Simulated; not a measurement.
# Bands by layer and vacuum level of monolayer T-PbI2, strain +3 %, part 2 of 2

How far below the vacuum do the levels of monolayer T-PbI2, strain +3 % lie, and where along the normal do they sit? Spin–orbit coupling is left out of the bands unless a step names it.

DFT, PBEsol, plane-wave PAW, scalar-relativistic; PAW set soft_1.

So far, gap on the k-mesh (eV): step 2 (relaxing the atoms) 2.30.

## (3) Bands by layer

The main run: bands along the zone's path, the projected DOS and the planar potential.

The input, input.yaml:

```yaml
crystal:
  lattice:
    - [4.6916499998, 0.0, 0.0]
    - [-2.3458249999, 4.0630880855, 0.0]
    - [0.0, 0.0, 18.69781]
  atoms:
    - { symbol: I, position: [0.3333333333, 0.6666666667, 0.5936368708] }
    - { symbol: Pb, position: [0.0, 0.0, 0.5] }
    - { symbol: I, position: [0.6666666667, 0.3333333333, 0.4063631292] }
kpoints:
  mp_grid: { grid: [6, 6, 1] }
scf:
  occupations: { method: fermi_dirac, width: 0.02 }
  n_extra_bands: 9
hamiltonian:
  xc: pbesol
  pseudopotentials: { kind: paw, paw: { folder: soft_1 }, xc_functional: pbe }
output:
  forces: true
  write_potential: true
  volumetric_format: []
  dos:
    projected: true
    de: 0.05
    e_range: [-30, 12]
    method: { smearing: { sigma: 0.12, scheme: gaussian } }
  eigenstates:
    kpoints:
      - [0.33333333, 0.33333333, 0.0]
      - [0.31666667, 0.31666667, 0.0]
      - [0.3, 0.3, 0.0]
      - [0.28333333, 0.28333333, 0.0]
      - [0.26666667, 0.26666667, 0.0]
      - [0.25, 0.25, 0.0]
      # [... 40 more points ...]
      - [0.36666667, 0.26666667, 0.0]
      - [0.35, 0.3, 0.0]
    e_range: [-8.0, 6.0]
    unfold:
      supercell_matrix: [[1, 0, 0], [0, 1, 0], [0, 0, 1]]
      layers:
        axis: 3
        edges: [0.192435, 0.429772, 0.467911, 0.532089, 0.570228, 0.807565]
```

Command:

```console
> dft run input.yaml --threads 4 --pin off --max-ram 11264MiB --backend cpu --events-out ev --progress --plain --runs-dir out
```

Numbers of over 12 decimals in the logs are rounded to 6 here.

Output:

```text
[...]
Crystal: 3 atoms, lattice volume = 356.429 Å³
Basis set: ecut = 420 eV, 6957 PW (Γ), exchange–correlation on 64×64×250 points (8 copies of the dense FFT grid, shifted against one another)
Bands: 33, of which v1, the nominal top of the filled ones, is band 24 counted from 1 (23 counted from 0)
Symmetry: 12 space group operations
[...]
k-points: 7 of 36
[...]
SCF iter   7: F=-26623.713908 eV  HF=-26623.713908 eV  |F-HF|=4.57e-8  |Δ(HF+E_count)|=   3.30e-7  Δρ=3.88e-6  dr2=4.76e-8  ethr=2.08e-10  ⟨swp⟩=20.9  Hψ=2076  notcnv=0
SCF 1 converged in 7 iterations: F = -26623.713908 eV  dr2 = 4.76e-8
[...]
NSCF: frozen V_eff on 48 k-points
[...]
SCF converged after 7 iterations
Free energy (F): -26623.713908 eV
[...]
Internal energy: -26623.713908 eV  (E = F + TS)
E sigma→0 (E₀):  -26623.713908 eV
Fermi energy:    -1.311968 eV
[...]
--- Forces (eV/Å), atoms counted from 1 ---
  atom   1  I     -0.00000000    -0.00000000     0.06720145
  atom   2  Pb     0.00000000     0.00000000     0.00000000
  atom   3  I      0.00000000     0.00000000    -0.06720145
  max |Σ_I F_I| component: 4.63e-18 eV/Å
--- Band table (eV; the first three rows and the last of 7) ---
  k-point 0: bands = [... 20 lower, -3.2432, -3.1284, -3.1284, -2.9311, -0.1756, 0.9070, 0.9070, 3.2966, ... 5 higher]
  k-point 1: bands = [... 20 lower, -3.5714, -3.2130, -3.0486, -2.5475, 0.3693, 1.0800, 1.1971, 3.7023, ... 5 higher]
  k-point 2: bands = [... 20 lower, -3.9769, -3.1592, -3.0828, -2.7432, 0.7097, 1.6483, 1.9710, 3.5809, ... 5 higher]
  k-point 6: bands = [... 20 lower, -4.5391, -3.2092, -3.2092, -2.4721, 1.7752, 1.7752, 2.0871, 4.5250, ... 5 higher]
```

The job ended after 5.8 s (4 threads of Intel Xeon at 2.60GHz (Ice Lake), shared host; peak memory 0.8 GiB).

This step gave:

| Property | Result |
| --- | --- |
| free energy | -26623.7139 eV |
| gap on the k-mesh | 2.296 eV |
| zero of energy | valence-band maximum |
| share of occupied states in no projected shell | 0.003 of the occupied states in the window |

A(k,E), total over k along the path and E. Zero: valence-band maximum.

Ten even steps from '0' (0.01 eV⁻¹) to '9' (5.39 eV⁻¹), each cell a mean:
```
000000001123332211111222210000
000000000000000000000000000000
333211000000000000022333332333
444444432100000013432222223444
000112333444444432111122221000
000000012221111222211100000000
000000000012221000000000000000
000000000000000000000000000000
000000000000000000000000000000
000000000000000000000000000000
222222222221112222221100112222
443333445679997555556666654444
112233444566566654322222212111
122222344310001233344444433221
554444310000000001222111123455
111100000000000000001122222111
000000000000000000000000000000
000000000000000000000000000000
000000000000000000000000000000
000000000000000000000000000000
000000000000000000000000000000
000000001112222110000000000000
```
Columns: k along the path (Å⁻¹) from 0 to 2.11; rows upwards: E (eV) from -6.54 to 6.

A(k,E), top over k along the path and E. Zero: valence-band maximum.

Ten even steps from '_' (0.00 eV⁻¹) to '@' (1.69 eV⁻¹), each cell a mean:
```
________________....::------::::..____......::::::..________
____________________________________________________________
::::::::..____________________________....::::::::::::::::::
::::::::--::::....______________..::::::............::::::::
________....::::::::::......::::::..__................______
________________......______............____________________
____________________..........______________________________
____________________________________________________________
____________________________________________________________
____________________________________________________________
::::::::::::::::::::::......::::::::::::............::::::::
======----====++++**##@@@@@@##**++++++++****####****++======
..::::::--========++****++******++==--::::::::::::::::::....
..::::::::::::--==::..______..::------==========------::::..
++====------::..__________________..::::..........::::--==++
........________________________________......::::..........
____________________________________________________________
____________________________________________________________
____________________________________________________________
____________________________________________________________
____________________________________________________________
____________________________________________________________
```
Columns: k along the path (Å⁻¹) from 0 to 2.11; rows upwards: E (eV) from -6.54 to 6.

A(k,E), middle over k along the path and E. Zero: valence-band maximum.

Values in eV⁻¹, 12 rows by 16 columns, each cell a mean:
```
0.04 0.04 0.05 0.05 0.04 0.06 0.07 0.06 0.05 0.06 0.11 0.17 0.18 0.15 0.06 0.04
0.66 0.56 0.44 0.29 0.14 0.06 0.05 0.05 0.08 0.27 0.49 0.54 0.55 0.53 0.58 0.66
0.10 0.20 0.32 0.47 0.62 0.67 0.69 0.68 0.64 0.48 0.27 0.21 0.19 0.21 0.17 0.10
0.02 0.02 0.02 0.04 0.08 0.14 0.16 0.15 0.13 0.08 0.04 0.03 0.03 0.02 0.02 0.02
0.01 0.01 0.01 0.02 0.02 0.02 0.03 0.02 0.02 0.02 0.01 0.01 0.01 0.01 0.01 0.01
0.09 0.10 0.11 0.12 0.12 0.11 0.07 0.09 0.12 0.11 0.08 0.05 0.04 0.06 0.09 0.09
0.17 0.17 0.17 0.20 0.24 0.37 0.47 0.43 0.31 0.24 0.22 0.24 0.25 0.22 0.17 0.17
0.21 0.25 0.31 0.31 0.26 0.11 0.04 0.06 0.17 0.27 0.27 0.26 0.27 0.27 0.25 0.21
0.22 0.18 0.10 0.04 0.02 0.01 0.01 0.01 0.02 0.03 0.10 0.15 0.15 0.16 0.19 0.22
0.01 0.01 0.01 0.01 0.01 0.01 0.01 0.01 0.01 0.01 0.01 0.01 0.01 0.01 0.01 0.01
0.00 0.00 0.00 0.01 0.01 0.01 0.01 0.01 0.01 0.01 0.00 0.00 0.00 0.00 0.00 0.00
0.00 0.00 0.00 0.04 0.17 0.28 0.31 0.30 0.23 0.11 0.01 0.00 0.00 0.00 0.00 0.00
```
Columns: k along the path (Å⁻¹) from 0 to 2.11; rows upwards: E (eV) from -6.54 to 6.

Peaks of A(k,E) at the labelled points: for each region the eleven nearest the zero at most, each over 6 % of that point's highest, and the highest may be left out; weight and spread sum the levels within three half widths or 0.3 eV, so near peaks share levels. Peaks of the spectral function, the first 40 of 55 rows:

```csv
point,weight on,E (eV),A (1/eV),weight near the peak,rms spread of levels (eV)
K,total,-2.42,4.613,3,0.168
K,total,-2.08,2.856,3,0.168
K,total,-0.74,4.393,2,0
K,total,0,2.327,1,0
K,total,4.26,4.656,3,0.147
K,total,4.52,2.988,3,0.147
K,top,-2.42,1.207,0.846,0.174
K,top,-2.08,0.902,0.846,0.174
K,top,-0.74,1.443,0.657,0
K,top,0,0.835,0.363,0
K,top,4.26,0.896,0.624,0.153
K,top,4.54,0.695,0.624,0.153
K,middle,-2.42,0.949,0.482,0.102
K,middle,-0.74,0.425,0.192,0
K,middle,0,0.239,0.102,0
K,middle,4.24,1.718,0.886,0.095
Γ,total,-6.42,2.133,1,0
Γ,total,-0.7,7.687,6,0.158
Γ,total,2.3,2.243,1,0
Γ,total,3.38,4.32,2,0
Γ,total,5.78,2.502,2,0.185
Γ,top,-6.42,0.284,0.132,0
Γ,top,-0.7,2.506,1.888,0.15
Γ,top,2.3,0.48,0.215,0
Γ,top,3.38,0.595,0.271,0
Γ,top,5.78,0.855,0.701,0.185
Γ,middle,-6.42,0.941,0.443,0
Γ,middle,-0.78,0.708,0.63,0.183
Γ,middle,2.3,0.311,0.128,0
Γ,middle,3.38,1.859,0.872,0
Γ,middle,5.78,0.147,0.093,0.177
M,total,-2.76,2.239,1,0
M,total,-1.8,2.884,2,0.123
M,total,-1.58,2.914,2,0.123
M,total,-0.64,5.377,3,0.077
M,total,3.28,2.214,1,0
M,total,4.28,2.461,2,0.2
M,total,4.68,2.446,2,0.2
M,total,5.86,2.185,1,0
M,top,-2.76,0.614,0.273,0
```

The DOS has structure finer than the step of the table below, so its rows give means over 1 eV, whole bins alone (the curve runs from -17.7 to 7.34 eV). Peaks (eV: height): total -15.8: 43.2, -11.1: 9.23, -0.7: 11.9, 6.2: 6.95; I 5p -2.1: 3.29, -1.7: 5.20, -0.7: 11.7, -0.1: 4.76; I 5s -11.1: 8.68; Pb 6s -7.2: 3.37, -0.1: 0.738; Pb 6p -1.7: 1.48, 3.7: 3.54, 4.1: 4.27, 4.5: 2.52.

DOS against E, zero at the valence-band maximum; means over each step; values in states/eV/cell:

```csv
E (eV),total,I 5p,I 5s,Pb 6s,Pb 6p,Pb 5d
-17,0,0,0,0,0,0
-16,9.91,0.0145,0.0187,7.4e-5,0.00105,9.88
-15,0.0870,8.3e-5,5.8e-5,0,6.9e-6,0.0868
-14,0,0,0,0,0,0
-13,0,0,0,0,0,0
-12,0.597,0.00637,0.502,0.0610,0.0268,3.4e-4
-11,3.40,0.00694,3.13,0.0511,0.197,0.0193
-10,0,0,0,0,0,0
-9,0,0,0,0,0,0
-8,0.00163,2.3e-4,9.4e-6,0.00138,0,0
-7,1.88,0.258,0.112,1.50,2.4e-5,2.6e-4
-6,0.120,0.0153,0.0173,0.0874,0,0
-5,0,0,0,0,0,0
-4,0,0,0,0,0,0
-3,0.869,0.576,0.0125,2.1e-4,0.273,3.3e-4
-2,3.67,2.70,0.0363,0.00858,0.897,0.00205
-1,5.22,4.91,0.0112,0.0227,0.239,0.0105
0,2.24,1.96,9.1e-4,0.256,0.00811,0.00157
1,0,0,0,0,0,0
2,0.0539,0.00123,0.00490,0,0.0458,0
3,1.33,0.219,0.0608,1.1e-4,0.995,8.0e-5
4,3.79,0.952,0.0747,2.1e-4,2.53,1.8e-4
5,0.823,0.258,0.0103,0,0.465,0
6,2.27,0.0125,4.0e-4,4.8e-4,0.0113,0
```

Simulated valence spectra by photon energy, shown to 13 eV, since a deeper line would dwarf them at some energies; the 100 % can be that line's tail at the edge; this run's widths, added to any smearing of the DOS itself: Gaussian 0.35 eV, Lorentzian 0.1 eV. Intensity against binding energy, zero at the valence-band maximum; values in % of the maximum within 13 eV:

```csv
binding energy (eV),21.2 eV,150 eV,900 eV,1486.7 eV,8047.8 eV
-1,0.792,0.329,0.840,0.851,0.496
0,34.2,13.8,36.2,36.5,22.2
1,57.4,20.9,56.8,56.9,31.3
2,40.3,14.2,38.0,38.7,23.8
3,5.30,1.92,5.01,5.14,3.28
4,0.421,0.226,0.502,0.523,0.337
5,0.215,0.194,0.360,0.383,0.285
6,0.313,0.577,0.916,0.979,1.02
7,7.26,13.2,22.3,23.9,28.8
8,0.175,0.429,0.650,0.706,0.688
9,0.0652,0.411,0.513,0.556,0.452
10,0.0422,1.07,1.16,1.22,1.07
11,-,81.3,81.1,81.2,81.1
12,-,6.81,7.05,7.18,6.99
```

Maxima picked by a test of local sharpness, so broad peaks and shoulders can be missing; peaks within 0.45 eV of a curve's cut are left out. Valence peaks, by row:

```csv
photon energy (eV),binding energy (eV),height (% of the maximum within 13 eV),main shell,its share (%)
21.2,7.09,7.661,I 5p,61.53
21.2,1.64,49.66,I 5p,87.91
21.2,0.6899,100,I 5p,99.34
150,15.74,569.9,Pb 5d,99.85
150,11.14,100,I 5s,98
150,7.04,13.55,Pb 6s,69.77
150,1.64,17.6,I 5p,89.03
150,0.6899,36.75,I 5p,97.05
900,15.74,814.4,Pb 5d,99.87
900,11.14,99.74,I 5s,96.38
900,7.09,23.03,Pb 6s,70.21
900,1.64,47.28,I 5p,91.34
900,0.6899,100,I 5p,98.26
1487,15.74,1012,Pb 5d,99.89
1487,11.14,99.82,I 5s,95.59
1487,7.09,24.74,Pb 6s,72.29
1487,1.64,48.01,I 5p,89.65
1487,0.6899,100,I 5p,97.93
8048,15.74,448.5,Pb 5d,99.8
8048,11.14,100,I 5s,96.27
8048,7.09,29.89,Pb 6s,84.55
8048,1.64,28.8,I 5p,79.27
8048,0.6899,53.82,I 5p,96.5
```

From the valence-band maximum. The planar mean, electrostatic potential by z:

```csv
z (Å),"planar mean, electrostatic potential (eV)"
0.0,6.44
0.5,6.44
1.0,6.44
1.5,6.44
2.0,6.44
2.5,6.44
3.0,6.44
3.5,6.44
4.0,6.44
4.5,6.44
5.0,6.42
5.5,6.36
6.0,6.07
6.5,4.74
7.0,-0.0347
7.5,-1.78
8.0,-2.37
8.5,-1.18
9.0,-3.38
9.5,-3.85
10.0,-1.88
10.5,-2.04
11.0,-2.03
11.5,-1.23
12.0,3.22
12.5,5.75
13.0,6.29
13.5,6.41
14.0,6.44
14.5,6.44
15.0,6.44
15.5,6.44
16.0,6.44
16.5,6.44
17.0,6.44
17.5,6.44
18.0,6.44
18.5,6.44
```

Window up to 7.3 eV. Shell moments, by row:

```csv
element,shell,occupied states an atom,centre of occupied part (eV),rms width of occupied part (eV),centre up to the window's top (eV),rms width up to the window's top (eV)
I,5s,1.919,-10.95,1.451,-10.39,3.132
I,5p,5.222,-1.292,1.362,-0.6373,2.178
Pb,6s,1.992,-6.256,2.694,-6.246,2.716
Pb,6p,1.642,-3.241,3.237,1.839,3.695
Pb,5d,9.999,-15.73,0.6082,-15.73,0.6191
```

The broadened DOS, unweighted empty DOS has structure finer than the step of the table below, so its rows give means over 0.25 eV, whole bins alone (the curve runs from -0.965 to 6.74 eV). Peaks (eV: height): 4.135: 4.02, 6.235: 3.60.

Table of broadened DOS, unweighted empty DOS by E, zero at the valence-band maximum; means over each step:

```csv
E (eV),"broadened DOS, unweighted empty DOS (states/eV/cell)"
1.25,1.3e-5
1.50,4.7e-4
1.75,0.00824
2.00,0.0448
2.25,0.121
2.50,0.284
2.75,0.696
3.00,1.25
3.25,2.08
3.50,2.95
3.75,3.54
4.00,3.85
4.25,3.90
4.50,3.13
4.75,1.63
5.00,0.450
5.25,0.0766
5.50,0.223
5.75,1.01
6.00,2.51
6.25,3.46
6.50,3.04
```

Recipe: projected DOS times atomic cross section and asymmetry factor (linear light, 0° from the polarisation), occupied states only, Fermi edge at 20 K, a Lorentzian width of 0.1 eV growing by 0 eV per eV of binding energy, and a resolution of 0.35 eV. Each atom is damped by exp[−depth/(λ cos θ)], θ = 30° from the normal, λ from the universal curve. Curves are cut 10 eV under the photon energy, above any shell that the free atom's threshold puts out of reach, or at the lower edge of the window: 10.1 eV at 21.2 eV, 17.7 eV at 150 eV, 17.7 eV at 900 eV, 17.7 eV at 1486.7 eV and 17.7 eV at 8047.8 eV. Matrix elements of the solid and inelastic losses aren't modelled, nor non-dipole terms, which matter above 3 keV.

Share of each shell in the spectrum's area (%), by photon energy:

```csv
shell,21.2 eV,150 eV,900 eV,1486.7 eV,8047.8 eV
I 5s,0.0,16.6,10.7,9.2,17.1
I 5p,91.8,11.5,20.8,17.9,17.5
Pb 6s,1.8,2.2,2.4,2.3,6.0
Pb 6p,6.4,0.5,0.9,1.0,2.3
Pb 5d,0.0,69.3,65.2,69.7,57.1
```

Regions along c: top from 10.7 to 15.1 Å, middle from 8.7 to 9.9 Å.

States with weight above 0.08 nearest the zero at K of the zone, within the window kept, -6.8 to 6.0 eV (levels that the program groups as degenerate share a row):

```csv
E (eV),"weight, total","weight, top","weight, middle"
-2.42,2.00,0.51,0.44
-2.07,1.00,0.34,0.04
-0.74,2.00,0.66,0.19
0.00,1.00,0.36,0.10
4.25,2.00,0.37,0.79
4.56,1.00,0.25,0.09
```

States with weight above 0.08 nearest the zero at Γ of the zone, within the window kept, -6.8 to 6.0 eV (levels that the program groups as degenerate share a row):

```csv
E (eV),"weight, total","weight, top","weight, middle"
-6.42,1.00,0.13,0.44
-0.91,2.00,0.65,0.20
-0.77,1.00,0.29,0.11
-0.66,2.00,0.71,0.12
-0.46,1.00,0.24,0.20
2.30,1.00,0.21,0.13
3.38,2.00,0.27,0.87
5.77,1.00,0.35,0.06
```

States with weight above 0.08 nearest the zero at M of the zone, within the window kept, -6.8 to 6.0 eV (levels that the program groups as degenerate share a row):

```csv
E (eV),"weight, total","weight, top","weight, middle"
-2.77,1.00,0.27,0.17
-1.81,1.00,0.27,0.17
-1.57,1.00,0.29,0.16
-0.67,1.00,0.29,0.13
-0.65,1.00,0.38,0.03
-0.50,1.00,0.34,0.12
3.28,1.00,0.22,0.17
4.28,1.00,0.18,0.45
4.68,1.00,0.24,0.26
5.86,1.00,0.28,0.20
```

The largest force component on a free atom is 0.067 eV/Å. The relaxation held a dispersion term that this run leaves out, so the two needn't agree; the term doesn't enter the levels.

## (4) Results

- ionisation potential: 6.44 eV
- electron affinity (Kohn–Sham): 4.15 eV

What this shows: The valence top of monolayer T-PbI2, strain +3 % lies 6.44 eV below the vacuum and the lowest empty level 4.15 eV. The gap on the path is indirect, from K to Γ. At 21.2 eV the valence spectrum has its highest listed peaks within 9.65 eV at 0.7 eV (I 5p) and 1.6 eV (I 5p). At 1486.7 eV the valence spectrum has its highest listed peaks within 13 eV at 0.7 eV (I 5p), 1.6 eV (I 5p) and 11.1 eV (I 5s), and the deeper Pb 5d line at 15.7 eV is higher still (without the spin–orbit splitting that a measurement shows). The shell named is the one with most of the intensity, cross sections included, not always the one with most states there. The strain counts from the parent's lattice, not from this functional's own. Semilocal functionals put filled localised shells such as Pb 5d too near the top of the filled states. Spin–orbit coupling is left out, which matters for the heavy atoms here. The affinity uses the Kohn–Sham gap, which is too small, so the true affinity is lower and the true ionisation potential usually higher.

[Logs are printed without paths, hosts, clocks, repeated set-up lines and the standing remarks that a program may print on its own settings, such as how far it seeks lower states.]

[Hosts, paths, dates, database ids (printed as entryN), source tags and the programs' standing remarks are cut or masked in the printed files.]

[Maps of the electrostatic potential energy from the program leave out the sawtooth potential of an applied field or a dipole correction, so their vacuum need not be flat; work functions include it.]
